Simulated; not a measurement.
# ZrO2 (Pca2_1): Ti_Zr, q = 0, part 2 of 3

Aim: the structure, spin and electronic states of Ti_Zr in ZrO2 (Pca2_1) with charge 0. The model is a cell of 96 host atoms with 1 Zr taken out and 1 Ti put in.

Plane-wave PAW DFT, PBEsol; relaxation and single points of a defect supercell.

So far: Starting point; Geometry, PBEsol.

### 3. Levels and charges at this geometry

Level of this step: plane-wave PAW DFT, PBEsol; single point of a neutral defect supercell on the structure relaxed with PBEsol; PAW set soft_1.

Defect states can disperse in a cell of this size, so the energy is taken again at a 2×2×2 shifted mesh, on the relaxed structure. This run also reports how far each state near the gap is spread.

The sampling is now a 2×2×2 shifted mesh.

Input file q0.point/input.yaml:

```yaml
crystal:
  checkpoint: "../q0.relax.run"
  host: checkpoint
basis:
  ecutwfc: 420
  xc_grid: 2
hamiltonian:
  xc: pbesol
  pseudopotentials: { kind: paw, paw: { folder: soft_1 }, xc_functional: pbe }
kpoints:
  mp_grid: { grid: [2, 2, 2], shift: [0.5, 0.5, 0.5] }
scf:
  occupations: { method: fermi_dirac, width: 0.01 }
  max_iter: 80
output:
  forces: true
  eigenvalues: true
  charged_corrections:
    epsilon: [5.41, 5.73, 5.43]
    static_epsilon: [22.67, 29.02, 27.41]
    defect_position: [0.551156, 0.366413, 0.623663]
  eigenstates: { localisation: true }
  populations: true
  band_densities: [{ bands: [v1, v1] }, { bands: [c1, c1] }]
  write_density: true
  write_potential: true
  volumetric_format: npy
  elf: true
checkpoint:
  read: "../q0.relax.run"
  write: "../q0.point.run"
  compress: false
  write_wavefunctions: false
  write_every: 100000
```

Launch:

```sh
dft run input.yaml --threads 8 --pin off --max-ram 22609MiB --backend cpu --events-out ev --progress --plain --runs-dir out
```

Numbers of over 12 decimals in the logs are rounded to 6 here.

Log:

```text
[...]
crystal.checkpoint: the structure is that of <dir>, a `relax` run, at its step 8: its result, under pbesol at a charge of 0 e; 96 atoms read, 0 with a starting moment; crystal.structure_sha256 for this input is
[...]
Crystal: 96 atoms, lattice volume = 1076.888 Å³
Basis set: ecut = 420 eV, 21045 PW (Γ), exchange–correlation on 144×160×144 points (8 copies of the dense FFT grid, shifted against one another)
Bands: 480, of which v1, the nominal top of the filled ones, is band 384 counted from 1 (383 counted from 0)
Symmetry: 1 space group operations
[...]
k-points: 4 of 8 (time reversal used)
[...]
SCF iter   6: F=-166527.652920 eV  HF=-166527.652920 eV  |F-HF|=1.16e-10  |Δ(HF+E_count)|=  9.31e-10  Δρ=2.52e-7  dr2=5.25e-10  ethr=1.00e-12  ⟨swp⟩=5.0  Hψ=9754  notcnv=0
SCF 1 converged in 6 iterations: F = -166527.652920 eV  dr2 = 5.25e-10
[...]
SCF converged after 6 iterations
Free energy (F): -166527.652920 eV
[...]
Internal energy: -166527.652920 eV  (E = F + TS)
E sigma→0 (E₀):  -166527.652920 eV
Fermi energy:    12.506777 eV
[...]
--- Forces (eV/Å), atoms counted from 1 ---
  atom   1  Zr     0.00373896     0.00066672     0.00087225
  atom   2  Zr     0.00037389     0.00245531    -0.00113579
  [... 31 atoms left out ...]
  atom  34  O      0.00557714    -0.00371616     0.00034758
  [... 1 atom left out ...]
  atom  36  O     -0.00055909    -0.00122429    -0.00254184
  [... 5 atoms left out ...]
  atom  42  O      0.00671662     0.00851696     0.00585445
  [... 36 atoms left out ...]
  atom  79  Ti    -0.00522886    -0.01399504     0.00287214
  [... 5 atoms left out ...]
  atom  85  O      0.00108237    -0.00774274     0.00944485
  [... 1 atom left out ...]
  atom  87  O      0.01087745     0.00766096    -0.00177925
  [... 4 atoms left out ...]
  atom  92  O      0.00442935     0.00313289    -0.00933020
  atom  93  O      0.00517115     0.00093705     0.00118952
  [... 1 atom left out ...]
  atom  95  O     -0.00084091    -0.00001410     0.00007073
  [... 1 atom left out ...]
  max |Σ_I F_I| component: 5.02e-6 eV/Å
--- Band table (eV) ---
[...]
[... further k-points left out ...]
--- Löwdin populations: 96 sites ---
  site symbol       q [e]
     0     Zr     10.5740
     1     Zr     10.5755
  [... 31 atoms left out ...]
    33      O      6.6641
  [... 1 atom left out ...]
    35      O      6.6598
  [... 5 atoms left out ...]
    41      O      6.6667
  [... 36 atoms left out ...]
    78     Ti     10.6060
  [... 5 atoms left out ...]
    84      O      6.6516
  [... 1 atom left out ...]
    86      O      6.6823
  [... 4 atoms left out ...]
    91      O      6.6532
    92      O      6.6477
  [... 1 atom left out ...]
    94      O      6.6729
  [... 1 atom left out ...]
  spilling = 0.004151 (of n_electrons = 768.000000)
--- Band densities, each state counted as filled ---
  window                                       electrons  max residual (eV)  cut levels
  bands: [v1, v1]                               2.000000             1.1e-9           0
  bands: [c1, c1]                               2.000000             7.8e-6           0
```

Wall time 2 min (8 threads of Arm Neoverse V2, shared host); peak memory 8.6 GiB.

Reading the cycles: dr2 is the Hartree energy of the density residual (eV), the measure of convergence; HF is the Harris–Foulkes estimate of the energy, which meets the free energy F at convergence.

Under PBEsol at a 2×2×2 shifted mesh the largest force component on this structure is 0.01 eV/Å.

From eigenstates.tsv, first k-point; energies on the run's zero. The participation number counts the atoms that a state is spread over, of 96; bands count from 0.

| spin | band | energy (eV) | occupation | participation | largest share on | share |
| --- | --- | --- | --- | --- | --- | --- |
| both | 378 | 10.727 | 2.00 | 20.4 | O13 | 0.10 |
| both | 379 | 10.753 | 2.00 | 33.5 | O70 | 0.07 |
| both | 380 | 10.782 | 2.00 | 32.3 | O83 | 0.07 |
| both | 381 | 10.809 | 2.00 | 45.2 | O59 | 0.06 |
| both | 382 | 10.900 | 2.00 | 35.8 | O42 | 0.06 |
| both | 383 | 10.925 | 2.00 | 40.9 | O41 | 0.05 |
| both | 384 | 14.085 | 0.00 | 2.0 | Ti79 | 0.71 |
| both | 385 | 14.161 | 0.00 | 2.0 | Ti79 | 0.70 |
| both | 386 | 14.669 | 0.00 | 2.8 | Ti79 | 0.60 |
| both | 387 | 14.943 | 0.00 | 53.2 | Zr29 | 0.04 |
| both | 388 | 14.974 | 0.00 | 53.9 | Zr28 | 0.04 |

Under PBEsol at the first k-point of a 2×2×2 shifted mesh, the highest filled state is spread over 41 of 96 atoms, and the lowest empty one, 3.16 eV above it, is spread over 2 of 96 atoms.

Valence electrons by atom (Löwdin), nearest atoms first, with the excess over far atoms of the same element, which can also hold differences between inequivalent host sites (the log counts sites from 0):

| atom | distance from the centre (Å) | electrons | excess |
| --- | --- | --- | --- |
| Ti79 | 0.08 | 10.606 | - |
| O93 | 1.87 | 6.648 | -0.015 |
| O95 | 2.01 | 6.673 | 0.010 |
| O87 | 2.01 | 6.682 | 0.019 |
| O36 | 2.06 | 6.660 | -0.003 |
| O42 | 2.09 | 6.667 | 0.004 |
| O34 | 2.25 | 6.664 | 0.001 |
| O92 | 2.30 | 6.653 | -0.010 |

Smooth density of the highest filled band in the bc plane at fractional x = 0.551, through the centre, with atoms of Zr and O and Ti within 0.45 Å of it.

Ten steps, logarithmic in the rise over the least value, from '_' (0.000 Å⁻³) to '@' (0.060 Å⁻³), each cell a mean:
```
==--::____::--::::..__________..::::..________..::..______..::--
....________..____________________..__________________________..
________________________......__________________________......__
..____________________..::--::..________________________........
......______....______..::--::..________________________________
......____::==++--..____..::..______..________..::..____________
__________::++++--..__________________________::::::____________
__________..::::::..____..____________________......______......
::____________________..::..__..----::________________..::==++++
==::::..______......__......__::**##==..______..______..--**%%@@
**++--..__..--++++::..______..--####::______::----..__..==##@@@@
**++--..__..==**++--..______..--++==..______::++==::____::==****
==--::____..----::..__________..::::________..::::..______..::--
....________....______________________________________....____..
________________________......________________________..........
....__________________..::::::..________________________..::....
......________..______..::--::..__....________________________..
......____::====::______......____....________..::::____________
__________::====--..__________________________::--::..__________
__________..::::..____________________________......____....::..
::__..__________________________::::::..______________..::==**++
----::..________..______..____..==**==..______....____..==##@@@@
##**==::____::==--::__________..**##==..____..----::__..==##@@@@
##**==..__..==++++::__________::++**--______::==++--____::==++**
```
Columns run along b (11.4 Å), rows up along c (10.1 Å). Atoms in or near the plane, at fractional coordinates: Zr at (0.87, 0.37), Zr at (0.37, 0.12), O at (0.97, 0.05), O at (0.53, 0.05), O at (0.23, 0.00), Zr at (0.87, 0.87), Ti at (0.37, 0.63), O at (0.97, 0.55), O at (0.76, 0.50), O at (0.52, 0.56), O at (0.24, 0.51).

Smooth density of the lowest empty band in the bc plane at fractional x = 0.551, through the centre, with atoms of Zr and O and Ti within 0.45 Å of it.

Values in units of 1e-1 Å⁻³, 13 rows by 16 columns, each cell a mean:
```
0.0 0.0 0.0 0.0 0.0 0.0 0.0 0.0 0.0 0.0 0.0 0.0 0.0 0.0 0.0 0.0
0.0 0.0 0.0 0.0 0.0 0.0 0.0 0.0 0.0 0.0 0.0 0.0 0.0 0.0 0.0 0.0
0.0 0.0 0.0 0.0 0.0 0.0 0.0 0.0 0.0 0.0 0.0 0.0 0.0 0.0 0.0 0.0
0.0 0.0 0.0 0.0 0.0 1.9 1.9 0.0 0.0 0.0 0.0 0.0 0.0 0.0 0.0 0.0
0.0 0.0 0.0 0.0 0.4 6.4 6.6 0.1 0.1 0.1 0.1 0.0 0.0 0.0 0.0 0.0
0.0 0.0 0.1 0.1 0.2 2.8 4.2 0.1 0.4 0.1 0.0 0.0 0.0 0.0 0.0 0.0
0.0 0.0 0.1 0.2 0.0 0.3 0.5 0.1 0.2 0.0 0.0 0.0 0.0 0.0 0.0 0.0
0.0 0.0 0.0 0.0 0.0 0.0 0.0 0.0 0.0 0.0 0.0 0.0 0.0 0.0 0.0 0.0
0.0 0.0 0.0 0.0 0.0 0.0 0.0 0.0 0.0 0.0 0.0 0.0 0.0 0.0 0.0 0.0
0.0 0.0 0.0 0.0 0.0 0.0 0.0 0.0 0.0 0.0 0.0 0.0 0.0 0.0 0.0 0.0
0.0 0.0 0.0 0.0 0.0 0.0 0.0 0.0 0.0 0.0 0.0 0.0 0.0 0.0 0.0 0.0
0.0 0.0 0.0 0.0 0.0 0.0 0.0 0.0 0.0 0.0 0.0 0.0 0.0 0.0 0.0 0.0
0.0 0.0 0.0 0.0 0.0 0.0 0.0 0.0 0.0 0.0 0.0 0.0 0.0 0.0 0.0 0.0
```
Columns run along b (11.4 Å), rows up along c (10.1 Å). Atoms in or near the plane, at fractional coordinates: Zr at (0.87, 0.37), Zr at (0.37, 0.12), O at (0.97, 0.05), O at (0.53, 0.05), O at (0.23, 0.00), Zr at (0.87, 0.87), Ti at (0.37, 0.63), O at (0.97, 0.55), O at (0.76, 0.50), O at (0.52, 0.56), O at (0.24, 0.51).

Electrostatic potential energy in the bc plane at fractional x = 0.551, through the centre, with atoms of Zr and O and Ti within 0.45 Å of it. With pseudopotentials it is smooth inside the atoms' cores, unlike the true potential.

Ten even steps from '0' (-36 eV) to '9' (17 eV), each cell a mean:
```
99999733599999999888998547866688
99999988999999999877889987410158
99999988999999998765789987200027
99999988999999999866789997300037
99999877899999999888899988632468
99999744799999999999999778887889
99999855897667999999998789999999
99889999974113799999888899999999
98888999962001588899877899999999
58889999862102552268877899999964
27999964586435730149988668999841
58999831278888974479997336999864
99999853489999999888898447866688
99999988899999999877889887410158
99999989999999998765789986200037
99999989999999999766789997200037
99999877899999999888899988632478
99999733799999999999998678887889
99999855887557899999998789999999
99889999862002689999888899999999
98888999840000488899877889999999
58889999850000574258877899999963
27999965774114751027988778999831
59999722488778984258998336999864
```
Columns run along b (11.4 Å; values clipped at the 3rd and 97th percentile), rows up along c (10.1 Å). Atoms in or near the plane, at fractional coordinates: Zr at (0.87, 0.37), Zr at (0.37, 0.12), O at (0.97, 0.05), O at (0.53, 0.05), O at (0.23, 0.00), Zr at (0.87, 0.87), Ti at (0.37, 0.63), O at (0.97, 0.55), O at (0.76, 0.50), O at (0.52, 0.56), O at (0.24, 0.51).

[end of part 2 of 3]

[Logs are printed without paths, hosts, clocks, repeated set-up lines and the standing remarks that a program may print on its own settings, such as how far it seeks lower states.]

[Hosts, paths, dates, database ids (printed as entryN), source tags and the programs' standing remarks are cut or masked in the printed files.]

[A defect's name tells the site on which it was built; relaxed atoms can leave that site.]

[For some hosts the program warned that the k-mesh of the response run may be too coarse for force constants and the static dielectric constant; such warnings are not shown here.]
